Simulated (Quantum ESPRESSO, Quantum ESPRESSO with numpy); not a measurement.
# AlAs: gap against imposed strain, fitted and tested on a withheld row

System: AlAs, 1 Al and 1 As in the cell. From the study “AlAs under uniaxial strain along [110]”.

Method: DFT PBE, scalar-relativistic, plane waves, PseudoDojo norm-conserving pseudopotentials, table sr-pbe-0.4.1-standard (Quantum ESPRESSO 7.5). Settings shared by all rows: cutoff 84 Ry, 6×6×6 k-mesh. Under compression the gap changes by -85 meV for each per cent of compression (line through 5 points, worst residual 1 meV). Under tension the gap changes by -61 meV for each per cent of tension (line through 5 points, worst residual 3 meV). The strain splits the valence top: the next level lies 84 meV below it at -1 % and 6 meV below it at +1 %. Without spin–orbit coupling, spacings that are not well above its splitting, and the hole masses, are not those of the real crystal. Semilocal functionals usually give gaps that are too small, and light masses that are too light along with them. Spin–orbit coupling is left out, which can shift and split bands of the heavier elements.

Strain along [110] imposed, the two axes across it free; first free axis [1-10], second [001].

Results; the value marked ? is withheld:

```
imposed strain  gap (eV)
         -0.02    1.3255
        -0.015    1.3700
         -0.01    1.4131
        -0.005         ?
             0    1.4949
         0.005    1.4691
          0.01    1.4392
         0.015    1.4071
          0.02    1.3725
```

Q: Choose a law, fit it, and give the withheld gap (imposed strain = -0.005).

**Law.** Strain of this kind splits degenerate edges, and another branch bounds the gap on each side of zero, so two straight lines meet in a kink at x = 0, where x is the imposed strain. In symbols, E_g = c0 + c1 min(x, 0) + c2 max(x, 0), with gap in eV.

**Fit.** Least squares on 8 rows gives c0 = 1.49825, c1 = 8.59362 and c2 = -6.15818.

```
imposed strain  computed      fit  computed − fit
         -0.02    1.3255  1.32638        -0.00088
        -0.015    1.3700  1.36935         0.00065
         -0.01    1.4131  1.41231         0.00079
             0    1.4949  1.49825        -0.00335
         0.005    1.4691  1.46746         0.00164
          0.01    1.4392  1.43667         0.00253
         0.015    1.4071  1.40588         0.00122
          0.02    1.3725  1.37509        -0.00259
```

The gap moves by -85.9 meV for each per cent of compression and by -61.6 meV for each per cent of tension.

**Prediction.** At imposed strain = -0.005 the law predicts 1.45528 eV. The computed value is 1.4545 eV, 0.00078 below the prediction (0.1 % of it). The row lies between fitted rows, so this is an interpolation. The miss is smaller than the rms residual of the fit, 0.00195.

Wall times in the study that this comes from, which may hold more runs than are used here (Quantum ESPRESSO's pw.x, PBE, AlAs, 2 atoms, cutoff 84 Ry), all on 4 MPI ranks of Arm Neoverse V2, shared host:

| run | k-mesh | dense mesh | runs | wall time |
| --- | --- | --- | --- | --- |
| SCF | 6×6×6 | – | 3 | 3.4 to 4.5 s each |
| cell relaxation | 6×6×6 | – | 1 | 18 s |
| relaxation of atoms | 6×6×6 | – | 18 | 11 to 33 s each |
| states at fixed density | 8×8×8 | 8×8×8 | 9 | 17 to 18 s each |
| bands at fixed density | – | – | 18 | 11 to 41 s each |

Each time is that of one step. Some steps read the files of earlier runs, which need not all be listed here.

[Launcher and loader lines and one remark on files are left out of these logs.]

[Logs are printed without paths, hosts, clocks, repeated set-up lines and the standing remarks that a program may print on its own settings, such as how far it seeks lower states.]

[Hosts, paths, dates, database ids (printed as entryN), source tags and the programs' standing remarks are cut or masked in the printed files.]
